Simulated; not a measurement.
# InTe (model structure) sheet: optical absorption

Wanted: the polarisability per area and the absorbance of a InTe (model structure) sheet. The cell was made here by substitution or stacking, whether or not such a phase is known.

Program: an electronic-structure code. Level of theory: DFT, PBE, plane-wave PAW, default files, scalar-relativistic, independent-particle optical response without local fields. Results are calculated unless marked as measured.

## Step 1: The starting structure

The cell holds 4 atoms: 2 Te and 2 In. Cell: a = 6.602 Å, b = 6.602 Å, c = 30.374 Å, α = 90.0°, β = 90.0°, γ = 141.4°. All Se replaced by Te in a single layer of InSe. Vacuum lies along c. The height across the vacuum is the one that the program set for its solve, not the one typed.

## Step 2: Relaxation

Spectra hang on bond lengths, so the cell is first brought to its minimum.

This step: DFT, PBE, plane-wave PAW, default files, scalar-relativistic, relaxation.

Contents of input.yaml:

```yaml
crystal:
  lattice:
    - [6.60177011, 0.0, 0.0]
    - [-5.15930631, 4.11885019, 0.0]
    - [0.0, 0.0, 19.09573799]
  atoms:
    - { symbol: Te, position: [0.59210865, 0.40789135, 0.41392965] }
    - { symbol: Te, position: [0.1745285, 0.8254715, 0.58607035] }
    - { symbol: In, position: [0.0, 0.0, 0.4987979] }
    - { symbol: In, position: [0.76663715, 0.23336285, 0.5012021] }
  periodic: [true, true, false]
kpoints:
  mp_grid: { grid: [7, 7, 1] }
scf:
  occupations: { method: fermi_dirac, width: 0.05 }
hamiltonian:
  xc: pbe
  pseudopotentials: { kind: paw }
output:
  forces: true
  stress: true
relax:
  f_tol: 0.02
  max_steps: 50
  cell: {}
```

Command:

```
$ dft run input.yaml --threads 4 --pin off --max-ram 8192MiB --backend cpu --events-out ev --progress --plain --runs-dir out
```

Numbers of over 12 decimals in the logs are rounded to 6 here.

Output:

```text
Warning: crystal.periodic: the lattice vector that does not repeat stood 0.000° off the slab's normal, 19.096 Å along it as the deck builds it. The run solves the slab on a vector along the normal, 30.374 Å long, with every atom where it was (on the deck's vector they left 15.81 Å outside them, and the widest stretch free of ions among them is 1.62 Å). A fractional position that the run reports is one of the run's ce [...]
crystal.periodic: the lattice vector that does not repeat stood 0.000° off the slab's normal, 19.096 Å along it as the deck builds it. The run solves the slab on a vector along the normal, 30.374 Å long, with every atom where it was (on the deck's vector they left 15.81 Å outside them, and the widest stretch free of ions among them is 1.62 Å). A fractional position that the run reports is one of the run's cell, which [...]
Engine: dft, x86_64-unknown-linux-gnu
Pseudopotentials: kind: paw
Pseudopotential: Te, paw, valence charge 16, recommended cutoff 420 eV (normal), Te.paw
Pseudopotential: In, paw, valence charge 13, recommended cutoff 420 eV (normal), In.paw
Functional definition: PBE
  parameter kappa = 0.804
  parameter beta = 0.066725
  exchange = pbe_x(kappa = kappa, mu = beta*pi^2/3)
  correlation = pbe_c(beta = beta)
Crystal: 4 atoms, lattice volume = 825.929 Å³
Basis set: ecut = 420 eV, 16091 PW (Γ), exchange–correlation on 90×90×432 points (8 copies of the dense FFT grid, shifted against one another)
Bands: 35, of which v1, the nominal top of the filled ones, is band 29 counted from 1 (28 counted from 0)
Symmetry: 4 space group operations
Space group: C2/m (ITA 12), of the structure as read, at distance tolerance 9.4e-5 Å
k-points: 16 of 49
Non-local potential: Te, projectors of the file, l = 0: 2, l = 1: 2, l = 2: 2, l = 3: 2
Non-local potential: In, projectors of the file, l = 0: 2, l = 1: 2, l = 2: 2, l = 3: 2
PAW form: soft (Blöchl's): semilocal exchange-correlation on the pseudo side does not see the compensation charge
PAW one-centre angular grid: Te, 590 points (default); XC on 64 Gauss nodes
PAW one-centre angular grid: In, 590 points (default); XC on 64 Gauss nodes
Initial density: superposition of atomic densities (neutral atoms: chi_scale 0, normalization atom), corrected by the library's trained network
Initial wavefunctions: pseudopotential atomic-orbital guess
Functional: x = pbe(κ = 0.804, μ = 0.219515), c = pbe(β = 0.066725)
SCF iter   1: F=—  HF=-25156.385841 eV  |F-HF|=—  |Δ(HF+E_count)|=         —  Δρ=6.15e-4  dr2=5.54e-3  ethr=1.77e-3  ⟨swp⟩=13.8  Hψ=3432  notcnv=0
preconditioner: auto → Resta (q_TF=auto, 1.752 Å⁻¹)  ε∞=1.4  [insulator: Δε(μ)=1.441 eV  Ē_g=12.966 eV  σ=0.050 eV  W_gap=1.00  n_scr=78 (ndim 8)  ℏωp=8.0 eV  f_vac=0.787  D(μ)=0.00/eV (n_scr^D=0)  ε∞_Penn≈1.4  vacuum switching on, ρ_ref=1.2e-2 e/Å³]
SCF iter   2: F=—  HF=-25156.386410 eV  |F-HF|=—  |Δ(HF+E_count)|=   5.68e-4  Δρ=3.18e-4  dr2=1.28e-3  ethr=9.55e-6  ⟨swp⟩=3.8  Hψ=1654  notcnv=0  defer=13
SCF iter   3: F=—  HF=-25156.387027 eV  |F-HF|=—  |Δ(HF+E_count)|=   6.18e-4  Δρ=1.53e-4  dr2=2.42e-4  ethr=2.21e-6  ⟨swp⟩=2.3  Hψ=908  notcnv=0  defer=13
SCF iter   4: F=—  HF=-25156.387405 eV  |F-HF|=—  |Δ(HF+E_count)|=   3.78e-4  Δρ=4.10e-5  dr2=1.63e-5  ethr=4.17e-7  ⟨swp⟩=3.8  Hψ=1353  notcnv=0  defer=13
SCF iter   5: F=—  HF=-25156.387447 eV  |F-HF|=—  |Δ(HF+E_count)|=   4.13e-5  Δρ=1.40e-5  dr2=2.84e-6  ethr=2.81e-8  ⟨swp⟩=3.1  Hψ=1179  notcnv=0  defer=13
SCF iter   6: F=—  HF=-25156.387448 eV  |F-HF|=—  |Δ(HF+E_count)|=   1.11e-6  Δρ=7.31e-6  dr2=1.35e-6  ethr=4.90e-9  ⟨swp⟩=2.8  Hψ=1050  notcnv=0  defer=13
SCF iter   7: F=-25156.387447 eV  HF=-25156.387447 eV  |F-HF|=1.09e-8  |Δ(HF+E_count)|=   2.93e-7  Δρ=1.94e-6  dr2=6.19e-8  ethr=1.72e-10  ⟨swp⟩=4.9  Hψ=2865  notcnv=0
SCF 1 converged in 7 iterations: F = -25156.387447 eV  dr2 = 6.19e-8
  greatest PAW one-centre occupation: 0.998 electrons in one spin orbital (limit 2), on the Te atom at site 1 (counted from 0), in its partial waves of l = 2
relax step   1: F+E_penalty+E_count = -25156.38744745 eV  Δ(F+E_penalty+E_count) = +0.000e0 eV  max|allowed force component| = 8.586e-1 eV/Å  Δτ_max = 0.0000 Å  P = -0.026 N/m  Ω = 825.929 Å³  fix = [c, alpha, beta]  reactions: c -0.000 N/m; alpha -0.000, beta +0.000 N/m/rad  (7 SCF iters, dr2 threshold 1.00e-7 eV, accepted)
Crystal: 4 atoms, lattice volume = 818.898 Å³
Basis set: ecut = 420 eV, 15939 PW (Γ), exchange–correlation on 90×90×432 points (8 copies of the dense FFT grid, shifted against one another)
Initial density: handed on by an earlier stage of this run
Initial wavefunctions: those handed on with the density
iter 1 solved again at ethr=1.31e-4 eV; its pass at ethr=3.10e-3 eV (dr2=7.60e-2 eV) is discarded
SCF iter   1: F=—  HF=-25156.669080 eV  |F-HF|=—  |Δ(HF+E_count)|=         —  Δρ=3.20e-3  dr2=7.45e-2  ethr=1.31e-4  ⟨swp⟩=2.5  Hψ=3947  notcnv=0
preconditioner: auto → Resta (q_TF=auto, 1.755 Å⁻¹)  ε∞=1.4  [insulator: Δε(μ)=1.158 eV  Ē_g=12.796 eV  σ=0.050 eV  W_gap=1.00  n_scr=78 (ndim 8)  ℏωp=8.0 eV  f_vac=0.781  D(μ)=0.00/eV (n_scr^D=0)  ε∞_Penn≈1.4  vacuum switching on, ρ_ref=1.2e-2 e/Å³]
SCF iter   2: F=—  HF=-25156.652467 eV  |F-HF|=—  |Δ(HF+E_count)|=   1.66e-2  Δρ=1.40e-3  dr2=1.09e-2  ethr=1.28e-4  ⟨swp⟩=3.2  Hψ=1076  notcnv=0
SCF iter   3: F=—  HF=-25156.652065 eV  |F-HF|=—  |Δ(HF+E_count)|=   4.01e-4  Δρ=6.02e-4  dr2=2.09e-3  ethr=1.88e-5  ⟨swp⟩=3.8  Hψ=1297  notcnv=0
SCF iter   4: F=—  HF=-25156.652293 eV  |F-HF|=—  |Δ(HF+E_count)|=   2.28e-4  Δρ=1.31e-4  dr2=2.20e-4  ethr=3.61e-6  ⟨swp⟩=2.9  Hψ=950  notcnv=0
SCF iter   5: F=—  HF=-25156.652311 eV  |F-HF|=—  |Δ(HF+E_count)|=   1.82e-5  Δρ=4.72e-5  dr2=5.20e-5  ethr=3.79e-7  ⟨swp⟩=2.9  Hψ=976  notcnv=0
SCF iter   6: F=—  HF=-25156.652305 eV  |F-HF|=—  |Δ(HF+E_count)|=   6.37e-6  Δρ=1.42e-5  dr2=1.61e-6  ethr=8.97e-8  ⟨swp⟩=2.7  Hψ=786  notcnv=0
SCF iter   7: F=-25156.652306 eV  HF=-25156.652306 eV  |F-HF|=7.09e-8  |Δ(HF+E_count)|=   8.01e-7  Δρ=4.13e-6  dr2=1.05e-7  ethr=6.90e-10  ⟨swp⟩=6.4  Hψ=2489  notcnv=0
SCF 2 converged in 7 iterations: F = -25156.652306 eV  dr2 = 1.05e-7
relax step   2: F+E_penalty+E_count = -25156.65230600 eV  Δ(F+E_penalty+E_count) = -2.649e-1 eV  max|allowed force component| = 2.362e-1 eV/Å  Δτ_max = 0.1947 Å  P = -0.943 N/m  Ω = 818.898 Å³  energy of the carried Pulay correction = +2.284e-4 eV  fix = [c, alpha, beta]  reactions: c -0.000 N/m; alpha -0.000, beta +0.000 N/m/rad  (7 SCF iters, dr2 threshold 4.00e-7 eV, accepted)
Crystal: 4 atoms, lattice volume = 784.908 Å³
Basis set: ecut = 420 eV, 15441 PW (Γ), exchange–correlation on 90×90×432 points (8 copies of the dense FFT grid, shifted against one another)
iter 1 solved again at ethr=6.99e-5 eV; its pass at ethr=3.10e-3 eV (dr2=4.05e-2 eV) is discarded
SCF iter   1: F=—  HF=-25156.791794 eV  |F-HF|=—  |Δ(HF+E_count)|=         —  Δρ=2.79e-3  dr2=4.06e-2  ethr=6.99e-5  ⟨swp⟩=2.6  Hψ=4333  notcnv=0
preconditioner: auto → Resta (q_TF=auto, 1.767 Å⁻¹)  ε∞=1.4  [insulator: Δε(μ)=1.233 eV  Ē_g=12.937 eV  σ=0.050 eV  W_gap=1.00  n_scr=78 (ndim 8)  ℏωp=8.2 eV  f_vac=0.776  D(μ)=0.00/eV (n_scr^D=0)  ε∞_Penn≈1.4  vacuum switching on, ρ_ref=1.2e-2 e/Å³]
SCF iter   2: F=—  HF=-25156.784123 eV  |F-HF|=—  |Δ(HF+E_count)|=   7.67e-3  Δρ=1.37e-3  dr2=8.37e-3  ethr=6.99e-5  ⟨swp⟩=2.0  Hψ=692  notcnv=0
SCF iter   3: F=—  HF=-25156.784234 eV  |F-HF|=—  |Δ(HF+E_count)|=   1.11e-4  Δρ=2.36e-4  dr2=1.13e-3  ethr=1.44e-5  ⟨swp⟩=2.1  Hψ=907  notcnv=0
SCF iter   4: F=—  HF=-25156.784004 eV  |F-HF|=—  |Δ(HF+E_count)|=   2.30e-4  Δρ=9.95e-5  dr2=1.87e-4  ethr=1.95e-6  ⟨swp⟩=2.6  Hψ=902  notcnv=0
SCF iter   5: F=—  HF=-25156.783985 eV  |F-HF|=—  |Δ(HF+E_count)|=   1.93e-5  Δρ=3.71e-5  dr2=1.40e-5  ethr=3.23e-7  ⟨swp⟩=3.8  Hψ=1066  notcnv=0
SCF iter   6: F=—  HF=-25156.783985 eV  |F-HF|=—  |Δ(HF+E_count)|=   4.71e-7  Δρ=1.18e-5  dr2=1.03e-6  ethr=2.41e-8  ⟨swp⟩=3.6  Hψ=1229  notcnv=0
SCF iter   7: F=-25156.783985 eV  HF=-25156.783985 eV  |F-HF|=8.86e-8  |Δ(HF+E_count)|=   4.81e-7  Δρ=3.79e-6  dr2=8.09e-8  ethr=6.90e-10  ⟨swp⟩=6.0  Hψ=2362  notcnv=0
SCF 3 converged in 7 iterations: F = -25156.783985 eV  dr2 = 8.09e-8
relax step   3: F+E_penalty+E_count = -25156.78398521 eV  Δ(F+E_penalty+E_count) = -1.317e-1 eV  max|allowed force component| = 9.388e-2 eV/Å  Δτ_max = 0.1614 Å  P = -0.239 N/m  Ω = 784.908 Å³  energy of the carried Pulay correction = +1.380e-3 eV  fix = [c, alpha, beta]  reactions: c -0.000 N/m; alpha -0.000, beta +0.000 N/m/rad  (7 SCF iters, dr2 threshold 4.00e-7 eV, accepted)
[...]
relax step   4: F+E_penalty+E_count = -25156.79259772 eV  Δ(F+E_penalty+E_count) = -8.613e-3 eV  max|allowed force component| = 2.786e-2 eV/Å  Δτ_max = 0.0253 Å  P = -0.038 N/m  Ω = 771.446 Å³  energy of the carried Pulay correction = +1.860e-3 eV  fix = [c, alpha, beta]  reactions: c -0.000 N/m; alpha +0.000, beta -0.000 N/m/rad  (6 SCF iters, dr2 threshold 4.00e-7 eV, accepted)
[...]
relax step   5: F+E_penalty+E_count = -25156.79360737 eV  Δ(F+E_penalty+E_count) = -1.010e-3 eV  max|allowed force component| = 1.000e-2 eV/Å  Δτ_max = 0.0158 Å  P = -0.017 N/m  Ω = 767.291 Å³  energy of the carried Pulay correction = +2.011e-3 eV  fix = [c, alpha, beta]  reactions: c +0.000 N/m; alpha +0.000, beta -0.000 N/m/rad  (5 SCF iters, dr2 threshold 4.85e-8 eV, accepted)
Initial wavefunctions: pseudopotential atomic-orbital guess (no wavefunctions were taken with the density)
iter 1 solved again at ethr=1.80e-6 eV; its pass at ethr=3.10e-3 eV (dr2=1.05e-3 eV) is discarded
SCF iter   1: F=—  HF=-25156.791417 eV  |F-HF|=—  |Δ(HF+E_count)|=         —  Δρ=4.60e-5  dr2=2.46e-6  ethr=1.80e-6  ⟨swp⟩=4.0  Hψ=5176  notcnv=0
eigensolver tolerance schedule: the retry pair's looser diagonalisation over-reported the residual by 424.10 of it (diagonalisation noise at 0.33 of the residual, at the tolerance the schedule requests for it); recorded, not acted on — ethr = c·dr2/N_el stays at c = 1.0e-1
preconditioner: auto → Resta (q_TF=auto, 1.774 Å⁻¹)  ε∞=1.4  [insulator: Δε(μ)=1.185 eV  Ē_g=12.937 eV  σ=0.050 eV  W_gap=1.00  n_scr=78 (ndim 8)  ℏωp=8.3 eV  f_vac=0.774  D(μ)=0.00/eV (n_scr^D=0)  ε∞_Penn≈1.4  vacuum switching on, ρ_ref=1.2e-2 e/Å³]
SCF iter   2: F=—  HF=-25156.791802 eV  |F-HF|=—  |Δ(HF+E_count)|=   3.85e-4  Δρ=2.20e-5  dr2=5.92e-7  ethr=4.24e-9  ⟨swp⟩=3.6  Hψ=1379  notcnv=0
SCF iter   3: F=—  HF=-25156.792000 eV  |F-HF|=—  |Δ(HF+E_count)|=   1.98e-4  Δρ=5.21e-6  dr2=1.00e-7  ethr=1.02e-9  ⟨swp⟩=2.7  Hψ=929  notcnv=0
SCF iter   4: F=—  HF=-25156.792022 eV  |F-HF|=—  |Δ(HF+E_count)|=   2.27e-5  Δρ=1.18e-6  dr2=2.07e-8  ethr=1.73e-10  ⟨swp⟩=3.8  Hψ=1329  notcnv=0
SCF iter   5: F=—  HF=-25156.792024 eV  |F-HF|=—  |Δ(HF+E_count)|=   1.57e-6  Δρ=4.11e-7  dr2=1.10e-9  ethr=3.58e-11  ⟨swp⟩=3.2  Hψ=1152  notcnv=0
SCF iter   6: F=—  HF=-25156.792024 eV  |F-HF|=—  |Δ(HF+E_count)|=   2.07e-7  Δρ=1.40e-7  dr2=7.94e-11  ethr=1.89e-12  ⟨swp⟩=3.0  Hψ=878  notcnv=0
SCF iter   7: F=-25156.792024 eV  HF=-25156.792024 eV  |F-HF|=2.26e-9  |Δ(HF+E_count)|=   4.11e-8  Δρ=2.74e-8  dr2=6.35e-12  ethr=1.00e-12  ⟨swp⟩=8.9  Hψ=3264  notcnv=0
SCF 6 converged in 7 iterations: F = -25156.792024 eV  dr2 = 6.35e-12
relax step   6: F+E_penalty+E_count = -25156.79202425 eV  Δ(F+E_penalty+E_count) = +1.583e-3 eV  max|allowed force component| = 9.713e-3 eV/Å  Δτ_max = 0.0000 Å  P = -0.022 N/m  Ω = 767.291 Å³  fix = [c, alpha, beta]  reactions: c -0.000 N/m; alpha +0.000, beta -0.000 N/m/rad  stress off target by 4.09e-2 N/m on what of the cell is left free  SCF on the basis re-selected at this cell (its energy is not comparable with the rows above)  (7 SCF iters)
basis re-selected at this cell: Δ(F+E_penalty+E_count) = +1.583e-3 eV, ΔP = -0.004 N/m vs the last step (what re-selecting the basis moved, of the pressure what is left beyond the Pulay correction that the steps carried, after the strain that the cell walked since its last selection, with what the two solves' SCF thresholds leave and, on support functions, any second-order correction that the steps lacked; it is no m [...]
SCF converged after 7 iterations
Free energy (F): -25156.792024 eV
Harris-Foulkes:  -25156.792024 eV  (|F-HF|=2.26e-9)
Internal energy: -25156.792023 eV  (E = F + TS)
E sigma→0 (E₀):  -25156.792024 eV
Entropy (-TS):   -0.000001 eV (-0.000 meV/atom)
Fermi energy:    -4.490508 eV
--- Per-component energies (eV) ---
  E_band       = -1375.159102
  E_kinetic    = 843.878796
  E_local      = -77116.526949  (includes V_loc(G=0)·N_el)
  E_nonlocal   = 113.633931
  E_hartree    = 38277.168465
  E_xc         = -677.491777
  E_vxc        = -404.320759  (∫ρ·V_xc dr)
  E_paw        = -17634.117059  (= ΣΔE_a)
  E_vpaw       = -1366.160603  (= ΣTr[D̂ρ^β])
  E_aug_tail   = -0.000312  (compensation charges beyond the density's cutoff)
  E_ewald      = 31036.662881
  E_smearing   = -0.000001  (= −TS)
  E_closure    = 0.000000  (closes the sum)
  Σ components = -25156.792024   (vs F -25156.792024, Δ=0.00e0)
--- Forces (eV/Å), atoms counted from 1 ---
  atom   1  Te    -0.00530885     0.00185921    -0.00793303
  atom   2  Te     0.00530885    -0.00185921     0.00793303
  atom   3  In    -0.00971256     0.00340144    -0.00703327
  atom   4  In     0.00971256    -0.00340144     0.00703327
  max |Σ_I F_I| component: 1.73e-18 eV/Å
--- 2D stress c σ (N/m, compression-positive) ---
       -0.006647      -0.011986      -0.000000
       -0.011986      -0.036675      -0.000000
       -0.000000      -0.000000      -0.000000
  P = ½ c Tr σ = -0.0217 N/m
--- Relaxed structure (5 steps of the walk, 5 accepted, 1 SCFs on fresh bases) ---
  F+E_penalty+E_count = -25156.79202425 eV   max|allowed force component| = 9.713e-3 eV/Å   (the final SCF, on the basis selected at the relaxed cell)
  cell:  # Å, volume = 767.2907 Å³
    - [6.149583, 0.175417, 0]
    - [-4.696477, 3.973819, 0]
    - [0, 0, 30.374307]
  atoms:
    - { symbol: Te, position: [0.596473, 0.403527, 0.252703] }
    - { symbol: Te, position: [0.170164, 0.829836, 0.375977] }
    - { symbol: In, position: [0.0029117, -0.0029117, 0.303555] }
    - { symbol: In, position: [0.763725, 0.236275, 0.325126] }
```

Wall time 27 s (4 threads of Intel Xeon 6975P-C (Granite Rapids), shared host); peak memory 1.5 GiB; 1.7 min of CPU time.

With the open boundary the program solves in a cell lengthened to 30.4 Å along the normal; volumes below are of that cell.

The steps of the relaxation:

```
step  energy less that of the first step (eV)  largest force component (eV/Å)  volume (Å³)
   1                                   0.0000                          0.8586       825.93
   2                                  -0.2649                          0.2362       818.90
   3                                  -0.3965                          0.0939       784.91
   4                                  -0.4052                          0.0279       771.45
   5                                  -0.4062                          0.0100       767.29
  6*                                  -0.4046                          0.0097       767.29
```

Relaxation steps marked * repeat the geometry before them on a plane-wave basis chosen anew for their cell, so energy and pressure can jump there.

The run keeps the 4 symmetry operations that it works with, so distortions that break them were not tested.

| cell as run | before | after | change |
| --- | --- | --- | --- |
| a (Å) | 6.602 | 6.152 | -6.8 % |
| b (Å) | 6.602 | 6.152 | -6.8 % |
| γ (°) | 141.40 | 138.13 | -2.3 % |

The atoms that moved most (Å, along periodic axes as changes of fractional coordinates times the final cell, across vacuum about the mean position):

| atom | dx | dy | dz | length |
| --- | --- | --- | --- | --- |
| In3 | 0.032 | -0.011 | -0.305 | 0.306 |
| In4 | -0.032 | 0.011 | 0.305 | 0.306 |
| Te2 | -0.047 | 0.017 | 0.229 | 0.234 |
| Te1 | 0.047 | -0.017 | -0.229 | 0.234 |

The relaxed structure:

```cif
data_structure
_symmetry_space_group_name_H-M 'P 1'
_symmetry_Int_Tables_number 1
_cell_length_a 6.1521
_cell_length_b 6.1521
_cell_length_c 30.3743
_cell_angle_alpha 90.000
_cell_angle_beta 90.000
_cell_angle_gamma 138.131
_cell_volume 767.29
loop_
_atom_site_label
_atom_site_type_symbol
_atom_site_fract_x
_atom_site_fract_y
_atom_site_fract_z
_atom_site_occupancy
Te1 Te 0.59647 0.40353 0.25270 1
Te2 Te 0.17016 0.82984 0.37598 1
In3 In 0.00291 0.99709 0.30355 1
In4 In 0.76373 0.23627 0.32513 1
```

The relaxation ends with a largest force component of 0.0097 eV/Å.

[end of part 1 of 2]

[Logs are printed without paths, hosts, clocks, repeated set-up lines and the standing remarks that a program may print on its own settings, such as how far it seeks lower states.]

[Hosts, paths, dates, database ids (printed as entryN), source tags and the programs' standing remarks are cut or masked in the printed files.]
